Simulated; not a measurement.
# Sb_N (−1) in a 54-atom cell of AlN (F-43m), part 2 of 2

Aim: the structure, spin and electronic states of Sb_N in AlN (F-43m) with charge −1. The model is a cell of 54 host atoms with 1 N taken out and 1 Sb put in.

Plane-wave PAW DFT, r2SCAN; relaxation and single points of a defect supercell at fixed charge in a uniform background.

So far: Starting point; Geometry, r2SCAN.

## Step 3: Single point

Level of this step: plane-wave PAW DFT, r2SCAN; single point of a charged defect supercell on the structure relaxed with r2SCAN; PAW set soft_1.

The relaxed structure is kept and the sampling changed to a 2×2×2 shifted mesh. This run also reports how far each state near the gap is spread, and the spin density at the nuclei.

The sampling is now a 2×2×2 shifted mesh.

The input, qm1_M1.point/input.yaml:

```yaml
crystal:
  checkpoint: "../qm1_M1.relax.run"
  host: checkpoint
total_charge: -1
basis:
  ecutwfc: 500
  xc_grid: 2
hamiltonian:
  xc: r2scan
  pseudopotentials: { kind: paw, paw: { folder: soft_1 } }
kpoints:
  mp_grid: { grid: [2, 2, 2], shift: [0.5, 0.5, 0.5] }
magnetization:
  spin_polarized: true
  initial_magnetization: 1
  spin_locking: { lock_magnetization: hard }
scf:
  occupations: { method: fermi_dirac, width: 0.01 }
  max_iter: 80
output:
  forces: true
  eigenvalues: true
  charged_corrections:
    epsilon: 4.64
    static_epsilon: 8.51
    defect_position: [0.416667, 0.416667, 0.416667]
  eigenstates: { localisation: true }
  populations: true
  efg: {}
  band_densities: [{ bands: [v1, v1] }, { bands: [c1, c1] }]
  write_density: true
  write_potential: true
  volumetric_format: npy
checkpoint:
  read: "../qm1_M1.relax.run"
  write: "../qm1_M1.point.run"
  compress: false
  write_wavefunctions: false
  write_every: 100000
```

Started as:

```bash
dft run input.yaml --threads 4 --pin off --max-ram 7536MiB --backend cpu --events-out ev --progress --plain --runs-dir out
```

Numbers of over 12 decimals in the logs are rounded to 6 here.

The program printed:

```text
[...]
crystal.checkpoint: the structure is that of <dir>, a `relax` run, at its step 11: its result, under r2scan at a charge of -1 e; 54 atoms read, 0 with a starting moment; crystal.structure_sha256 for this input is
Sb: output.efg is read without spin–orbit coupling, which moves field gradients at and beside such atoms by some per cent and up to a factor of two; PAW files take it under magnetization.noncollinear and magnetization.spin_orbit
[...]
Crystal: 54 atoms, lattice volume = 563.102 Å³
Basis set: ecut = 500 eV, 14331 PW (Γ), exchange–correlation on 144×144×144 points (8 copies of the dense FFT grid, shifted against one another)
Bands: 168, of which v1, the nominal top of the filled ones, is band 114 counted from 1 (113 counted from 0)
Symmetry: 1 space group operations
[...]
k-points: 4 of 8 (time reversal used)
[...]
Stability of the state it starts from, as read at its close in the collinear treatment: not read, because the mixer in use, unlike msr1, does not test its closes by its own steps (another_mixer); its run was given moments
Starting moments: Σ|m| = 1 μB on 54 of 54 sites; this step starts from the density that it was given
[...]
SCF iter  11: F=-31160.331928 eV  HF=-31160.331928 eV  |F-HF|=2.33e-9  |Δ(HF+E_count)|=   8.46e-9  Δρ=6.42e-7 (↑6.28e-7 ↓6.42e-7)  dr2=6.39e-9  dr2_τ=6.09e-11  dr2_m=1.32e-10  M=1.000 μB ∫|m|=1.083 μB  ethr=1.29e-11  ⟨swp⟩=6.4  Hψ=5878  notcnv=0
SCF 1 converged in 11 iterations: F = -31160.331928 eV  dr2 = 6.39e-9
[...]
this state was not tested for a lower state beside it, because the mixer in use, unlike msr1, does not test its closes by its own steps (another_mixer; see scf.mixing.algorithm and scf.lower_state_search)
SCF converged after 11 iterations
Magnetization: 1.0000 μB (114.0000 up, 113.0000 down)
Absolute magnetization: 1.0875 μB (∫|ρ↑−ρ↓|, with the PAW one-centre terms)
[...]
Per-site moments (μB) at R_I (Å): [(0.00052108, 0.780114), (0.00071131, 0.781920), (0.00141856, 0.749213), [... 51 left out ...]
Free energy (F): -31160.331928 eV
[...]
Internal energy: -31160.331928 eV  (E = F + TS)
E sigma→0 (E₀):  -31160.331928 eV
Fermi energy:    10.912759 (↑ 11.046592, ↓ 10.277007) eV
[...]
--- Forces (eV/Å), atoms counted from 1 ---
  atom   1  Al     0.04662155     0.04651762     0.04615378
  atom   2  N     -0.03227400    -0.03207087    -0.03220197
  [... 7 atoms left out ...]
  atom  10  N     -0.12151642     0.00405166     0.00321746
  [... 1 atom left out ...]
  atom  12  N     -0.08847594    -0.12061337    -0.00243929
  [... 3 atoms left out ...]
  atom  16  N     -0.08708210    -0.00268483    -0.12149042
  [... 7 atoms left out ...]
  atom  24  N     -0.12112633    -0.08912298    -0.00111427
  [... 2 atoms left out ...]
  atom  27  Al     0.10265355     0.10549624     0.10343707
  atom  28  Sb     0.00959095     0.01297231     0.01529935
  atom  29  Al     0.09729027     0.10029304    -0.00305792
  [... 2 atoms left out ...]
  atom  32  N     -0.12166983    -0.00371381    -0.08638749
  atom  33  Al     0.09796991    -0.00122932     0.09825539
  [... 11 atoms left out ...]
  atom  45  Al    -0.00306071     0.09980542     0.09770722
  [... 9 atoms left out ...]
  max |Σ_I F_I| component: 1.86e-2 eV/Å
--- PAW observables at the nuclei: V_zz in 10²¹ V/m², potentials from the cell's mean, atoms counted from 1 ---
  [... 18 lines on atoms farther from the defect left out ...]
  atom  10  N  V_zz =    -2.567712   η = 0.3390   by run symmetry: allowed
            electrostatic potential = -517.649861 V   contact ρ = 1411.343400 e/Å³   contact ρ_s (e/Å³): all electrons +0.506468, valence +0.528286
  [... 2 lines on atoms farther from the defect left out ...]
  atom  12  N  V_zz =    -2.515815   η = 0.4994   by run symmetry: allowed
[...]
atom  16  N  V_zz =    -2.515371   η = 0.4991   by run symmetry: allowed
[...]
atom  24  N  V_zz =    -2.514725   η = 0.5003   by run symmetry: allowed
[...]
atom  27  Al V_zz =    -1.058169   η = 0.0040   by run symmetry: allowed
[...]
atom  28  Sb V_zz =    -0.485212   η = 0.0400   by run symmetry: allowed
[...]
atom  29  Al V_zz =    +0.818642   η = 0.6762   by run symmetry: allowed
[...]
atom  32  N  V_zz =    -2.514061   η = 0.5000   by run symmetry: allowed
[...]
atom  33  Al V_zz =    +0.819424   η = 0.6721   by run symmetry: allowed
[...]
atom  45  Al V_zz =    +0.816593   η = 0.6750   by run symmetry: allowed
[...]
--- Charged-cell corrections in eV (Makov–Payne, q = -1.000 e, ε = 4.640 of the electrons, 8.510 with the ions) ---
[...]
E_corr1          = +0.542727  (monopole, q²α_M/2εL)
  F Makov-Payne    = n/a  (the rows are of the electrons' constant alone; dft place-levels tells what screens the charge)
[...]
--- Band table (eV; the first three rows and the last of 8) ---
[...]
[... further k-points left out ...]
--- Löwdin populations: 54 sites ---
  site symbol       q [e]    m [muB]
     0     Al      1.8999     0.0032
     1      N      6.0455     0.0024
  [... 7 atoms left out ...]
     9      N      6.0780     0.0436
  [... 1 atom left out ...]
    11      N      6.0701     0.0021
  [... 3 atoms left out ...]
    15      N      6.0701     0.0021
  [... 7 atoms left out ...]
    23      N      6.0700     0.0021
  [... 2 atoms left out ...]
    26     Al      2.2096     0.2001
    27     Sb     15.1938     0.0088
    28     Al      2.1152     0.0061
  [... 2 atoms left out ...]
    31      N      6.0701     0.0021
    32     Al      2.1152     0.0061
  [... 11 atoms left out ...]
    44     Al      2.1153     0.0061
  [... 9 atoms left out ...]
  spilling = 0.008378 (of n_electrons = 227.000000)
--- Band densities, each state counted as filled ---
  window                                       electrons  max residual (eV)  cut levels
  bands: [v1, v1]                    1.000000 + 1.000000             1.9e-4           0
  bands: [c1, c1]                    1.000000 + 1.000000             3.9e-4           1
```

Run time: 1.7 min. Hardware: 4 threads of Arm Neoverse V2, shared host; peak memory 3 GiB; 6.7 min of CPU time.

Under r2SCAN at a 2×2×2 shifted mesh the largest force component on this structure is 0.12 eV/Å, so it isn't at rest in these settings.

States next to the filling edge at the first k-point, on the run's own zero (eigenstates.tsv). The participation number counts the atoms that a state is spread over, of 54; bands count from 0.

| spin | band | energy (eV) | occupation | participation | largest share on | share |
| --- | --- | --- | --- | --- | --- | --- |
| down | 107 | 6.869 | 1.00 | 28.3 | N54 | 0.08 |
| down | 108 | 7.039 | 1.00 | 20.8 | N10 | 0.11 |
| down | 109 | 7.040 | 1.00 | 20.8 | N22 | 0.09 |
| down | 110 | 8.988 | 1.00 | 6.5 | Sb28 | 0.34 |
| down | 111 | 9.217 | 1.00 | 6.4 | Sb28 | 0.34 |
| down | 112 | 9.217 | 1.00 | 6.4 | Sb28 | 0.34 |
| down | 113 | 11.749 | 0.00 | 37.6 | Al27 | 0.07 |
| down | 114 | 12.078 | 0.00 | 37.9 | Al29 | 0.06 |
| down | 115 | 12.078 | 0.00 | 37.9 | Al45 | 0.07 |
| down | 116 | 12.366 | 0.00 | 32.8 | Al27 | 0.09 |
| down | 117 | 12.862 | 0.00 | 36.2 | Al1 | 0.06 |
| up | 108 | 7.015 | 1.00 | 21.7 | N10 | 0.09 |
| up | 109 | 7.016 | 1.00 | 21.7 | N22 | 0.08 |
| up | 110 | 8.950 | 1.00 | 6.7 | Sb28 | 0.33 |
| up | 111 | 9.210 | 1.00 | 6.4 | Sb28 | 0.34 |
| up | 112 | 9.211 | 1.00 | 6.4 | Sb28 | 0.34 |
| up | 113 | 10.415 | 1.00 | 12.6 | Al27 | 0.20 |
| up | 114 | 11.991 | 0.00 | 37.7 | Al29 | 0.05 |
| up | 115 | 12.023 | 0.00 | 37.3 | Al29 | 0.06 |
| up | 116 | 12.024 | 0.00 | 37.1 | Al45 | 0.07 |
| up | 117 | 12.800 | 0.00 | 34.1 | Al1 | 0.06 |
| up | 118 | 12.913 | 0.00 | 44.1 | Al29 | 0.05 |

Under r2SCAN at the first k-point of a 2×2×2 shifted mesh, the highest filled state is spin up, spread over 13 of 54 atoms, and the lowest empty one, 1.33 eV above it, is spin down, spread over 38 of 54 atoms.

Valence electrons by atom (Löwdin), nearest atoms first, with the excess over far atoms of the same element, which can also hold differences between inequivalent host sites (the log counts sites from 0):

| atom | distance from the centre (Å) | electrons | excess |
| --- | --- | --- | --- |
| Sb28 | 0.08 | 15.194 | - |
| Al33 | 2.27 | 2.115 | 0.199 |
| Al29 | 2.28 | 2.115 | 0.199 |
| Al45 | 2.29 | 2.115 | 0.199 |
| Al27 | 2.42 | 2.210 | 0.293 |
| N16 | 3.16 | 6.070 | 0.015 |
| N12 | 3.16 | 6.070 | 0.015 |
| N10 | 3.17 | 6.078 | 0.023 |

The atoms' spheres hold 0.28 of the 1 μB, none over 0.04 μB.

Contact couplings A = (2/3) μ0 ge μB gN μN ρs / (2S h), for each element's most abundant magnetic isotope:

| atom | isotope | distance from the centre (Å) | contact spin density (e/Å³) | A (MHz) |
| --- | --- | --- | --- | --- |
| Al27 | 27Al | 2.42 | 1.18 | 204.5 |
| Sb28 | 121Sb | 0.08 | 0.317 | 50.6 |
| N26 | 14N | 3.18 | 0.507 | 24.3 |
| N22 | 14N | 3.18 | 0.507 | 24.3 |
| N10 | 14N | 3.17 | 0.506 | 24.2 |
| N20 | 14N | 5.33 | 0.359 | 17.2 |
| N8 | 14N | 5.32 | 0.359 | 17.2 |
| N4 | 14N | 5.32 | 0.359 | 17.2 |
| Al31 | 27Al | 3.62 | 0.0339 | 5.9 |
| Al23 | 27Al | 3.62 | 0.0339 | 5.9 |

Spin density in the ac plane at fractional y = 0.417, through the centre, with atoms of N and Sb within 0.45 Å of it.

Values in e/Å³, 13 rows by 16 columns, each cell a mean:
```
 0.004  0.003  0.000  0.001  0.001  0.001  0.001  0.000  0.002  0.005  0.003  0.000  0.000  0.000  0.000  0.001
 0.000  0.001  0.000  0.000  0.000  0.000  0.000  0.000  0.000  0.001  0.001  0.000  0.000  0.000  0.000  0.000
 0.001  0.000  0.000  0.000  0.000  0.000  0.001  0.000  0.000  0.000  0.001  0.002  0.002  0.000  0.000  0.000
 0.000  0.002  0.001  0.000  0.000  0.000  0.000 -0.001  0.000  0.000  0.000  0.000  0.002  0.001  0.000  0.000
 0.002  0.001  0.000  0.000  0.000  0.000  0.000  0.000  0.000  0.000  0.000  0.000  0.000  0.001  0.001  0.003
 0.006  0.002  0.000  0.000  0.000  0.000  0.000  0.000  0.000  0.000  0.000  0.000  0.000  0.000  0.001  0.005
 0.004  0.000  0.000  0.000  0.000  0.000  0.000  0.000  0.000  0.000  0.000  0.000  0.000  0.000  0.000  0.000
 0.008  0.049  0.022  0.001  0.000  0.001  0.000  0.000  0.000  0.000  0.000 -0.001  0.000  0.001  0.000  0.000
 0.002  0.013  0.011  0.001  0.001  0.001  0.001  0.000  0.000  0.000  0.000  0.000  0.000  0.000  0.000  0.001
 0.000 -0.001  0.003  0.003  0.000  0.001  0.000  0.000  0.000  0.000  0.000  0.000  0.000  0.000  0.000  0.001
 0.007  0.003  0.004  0.013  0.002  0.003  0.008  0.000  0.000  0.000  0.000  0.000  0.000  0.000  0.000  0.000
 0.005  0.046  0.015  0.001  0.000  0.010  0.060  0.006  0.000  0.001  0.000  0.002  0.000  0.000  0.001  0.001
 0.010  0.008  0.014  0.003 -0.001  0.002  0.016  0.003  0.005  0.005  0.002  0.000  0.001  0.001  0.001  0.005
```
Columns run along a (9.3 Å), rows up along c (9.3 Å). Atoms in or near the plane, at fractional coordinates: N at (0.08, 0.08), N at (0.07, 0.42), N at (0.08, 0.76), N at (0.42, 0.07), Sb at (0.41, 0.41), N at (0.42, 0.76), N at (0.76, 0.07), N at (0.76, 0.42), N at (0.75, 0.75).

Valence density in the ac plane at fractional y = 0.417, through the centre, with atoms of N and Sb within 0.45 Å of it. It is the smooth field of the valence electrons, not physical close to the nuclei.

Ten steps, logarithmic in the rise over the least value, from '_' (0 e/Å³) to '@' (12 e/Å³), each cell a mean:
```
..::------::..____..::--==--::..____..::------::..__
....................................................
----::..______..::----..________..::::::..______..::
++++==::..____::--++++==::______::======--..____..--
******==::..__::==**##**==::____::==****++--..__..--
++####**==::....--++####**==::..::==**####++--....--
==******++--....::==******==--....--++**##**==::..::
::--++++==--......::--======--..__..--==++++==::..__
__..::::::::..........::::::::..____..::----::::..__
......____....::::::....________....................
--::..______..::------::..______..::::::..______..::
==++--::____..::==++++--::..____..--====--..____..--
******==::__..--++##%%##==::..__..==++**++--..__..--
**####**--....::++%%@@@@##==::....--**####**--....--
==******==::..::--**@@@@%%++--::..::==**##**==::..::
::==++++==::....::==**####++--::....--==++++==--....
..::::----::......::--====----::......::------::..__
..............__....::::::::::::....................
::::..________..::::::....____....::::::..______..::
====--::______..------::..______..--====--..____..::
++****==::____::--++**++--..____::==++**++--..__..--
++####**==::....--++####++--..__..==**####++--....--
==**##**++--....::==**##**++--....--++**##**==::..::
::==++++++--..__..--++****++--..__..--++**++==--....
```
Columns run along a (9.3 Å), rows up along c (9.3 Å). Atoms in or near the plane, at fractional coordinates: N at (0.08, 0.08), N at (0.07, 0.42), N at (0.08, 0.76), N at (0.42, 0.07), Sb at (0.41, 0.41), N at (0.42, 0.76), N at (0.76, 0.07), N at (0.76, 0.42), N at (0.75, 0.75).

Electrostatic potential energy in the ac plane at fractional y = 0.417, through the centre, with atoms of N and Sb within 0.45 Å of it. With pseudopotentials it is smooth inside the atoms' cores, unlike the true potential.

Values in eV, 13 rows by 16 columns, each cell a mean:
```
 -5   5  10   7  -3  -5   3   9   9  -1  -6  -3   7  10   4  -5
 -1   5  10  10   8   3   4  11  12  10   4   1   8  12  11   6
-21 -26   3   7   7  -4 -31 -11  10  10   6 -23 -16   8  10   9
 -6 -29 -12   2  -4   0 -18 -25   1   0   1 -14 -33  -6   2   0
 -4   5   8   8  -1  -2   7   8   7  -4  -6  -1   4   7   0  -6
 -2   5  11  12   7   2   5  11  12   7  -1  -1   8  12  10   1
-13  -8  10  12   3 -20 -21  -6   9  12   9  -9  -5  10  12   9
-18 -38  -7  10   6 -19 -28 -27  -6   9   8 -16 -38  -9   7   6
 -2  -4   1   3   1   0 -16 -23 -11   4  -2   0  -6  -2   2  -5
 -5   4   9   4  -3   1   7   5   6   8   0  -5   3   9   7  -3
  0   3  10  10   7   4   6  11  12  12   9   1   4  10  11   9
-18 -33  -3   8   7  -1 -30 -15   8   8   7 -22 -28   1   8   8
 -3 -21 -13   2  -5  -2 -16 -27  -1  -3  -3  -5 -26 -11  -1  -4
```
Columns run along a (9.3 Å; values clipped at the 3rd and 97th percentile), rows up along c (9.3 Å). Atoms in or near the plane, at fractional coordinates: N at (0.08, 0.08), N at (0.07, 0.42), N at (0.08, 0.76), N at (0.42, 0.07), Sb at (0.41, 0.41), N at (0.42, 0.76), N at (0.76, 0.07), N at (0.76, 0.42), N at (0.75, 0.75).

From the caveats of place-levels on the r2SCAN run of this state at a 2×2×2 shifted mesh, each cut to its opening words:

- charge −1 (1 μB): its alignment with the host at atomic sites is doubtful: the mean over the far sites moves by +0.2696 eV from their farther parts to their nearer, more than [...]
- charge −1 (1 μB): flagged: stability check not made

## Step 4: Outcome

- charge: −1
- total moment: 1.00 μB, locked in the input
- energy gained in the first finished relaxation of this state as set up: 16.23 eV, from the randomly displaced start
- largest displacement from the ideal sites: 0.53 Å
- neighbours of Sb28: Al 2.31, Al 2.31, Al 2.31, Al 2.34, N 3.11, N 3.11, N 3.11 Å
- move of Sb28 off its site: 0.08 Å
- highest filled state at the first k-point: spin up, spread over 13 of 54 atoms
- lowest empty state at the first k-point: 1.33 eV above it, spin down, spread over 38 of 54 atoms

**Reading.** At charge −1 the cell relaxes by 16.23 eV from its start (a figure that depends in part on that start) in its first finished relaxation; after the last one (r2SCAN) atoms stand up to 0.53 Å from the ideal sites; at the first k-point the highest filled state is spread over 13 of 54 atoms and the lowest empty one lies 1.33 eV above it. place-levels (r2SCAN) holds charge −1 at 1 μB, and puts (0/−1) at 4.08 eV above the valence top, with a gap of 3.92 eV. The energy fell by 16.226 eV from the randomly displaced start; against the sites as typed, Al27 ends farthest off, by 0.53 Å, once the mean shift is taken out. Against a neutral run at the same places, place-levels reads the difference in charge as narrow (1.25 Å where it is widest against the cell, wide from 1.31 Å); the carrier so read can be that of either run. Under r2SCAN the spin or a carrier reads as spread out; as far as it is, those hyperfine couplings shrink as the cell grows and aren't those of a centre alone. Keep in mind: r2SCAN makes the gap too small and tends to spread out bound carriers; spin–orbit coupling, which can matter with heavy atoms, is left out; force components of up to 0.12 eV/Å remain in a run at the final settings.

[Logs are printed without paths, hosts, clocks, repeated set-up lines and the standing remarks that a program may print on its own settings, such as how far it seeks lower states.]

[Hosts, paths, dates, database ids (printed as entryN), source tags and the programs' standing remarks are cut or masked in the printed files.]

[A defect's name tells the site on which it was built; relaxed atoms can leave that site.]

[For some hosts the program warned that the k-mesh of the response run may be too coarse for force constants and the static dielectric constant; such warnings are not shown here.]
